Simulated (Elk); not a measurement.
Planning a run of Elk 11.2.3 (patched build) on MgTe (Fm-3m). The input:

```
tasks
  180

xctype
  3

rgkmax
  8.5

gmaxvr
  18.0

lmaxapw
  10

lmaxo
  8

nxlo
  2

lorbcnd
  .true.

autolinengy
  .true.

tshift
  .false.

ngridk
  6 6 6

vkloff
  0.05 0.15 0.25

nempty
  10

swidth
  0.00551

scissor
  0.03520

gmaxrf
  2.5

wplot
  239 100 0
  0.0 0.4396

optcomp
  1 1
  2 2
  3 3

sppath
  './'

avec
  -0.0000000000 5.6170128999 5.6170128999
  5.6170128999 0.0000000000 5.6170128999
  5.6170128999 5.6170128999 0.0000000000

atoms
  2
  'Mg.in'
  1
  0.0000000000 0.0000000000 0.0000000000
  'Te.in'
  1
  0.5000000000 0.5000000000 0.5000000000
```

```sh
OMP_NUM_THREADS=4 elk > log
```

Question: How long will it take on 4 threads of Arm Neoverse V2, shared host, and how much memory?

It took 7.3 min; on shared hardware allow 3.7 min to 15 min. Peak host memory was 0.15 GiB.

[Paths, hosts, dates, memory and timing lines, banners, echoed tables and standing remarks are left out of the program output.]

[Logs are printed without paths, hosts, clocks, repeated set-up lines and the standing remarks that a program may print on its own settings, such as how far it seeks lower states.]

[Runs of the session that timed out or met a known fault of the program may be left out.]

[Hosts, paths, dates, database ids (printed as entryN), source tags and the programs' standing remarks are cut or masked in the printed files.]
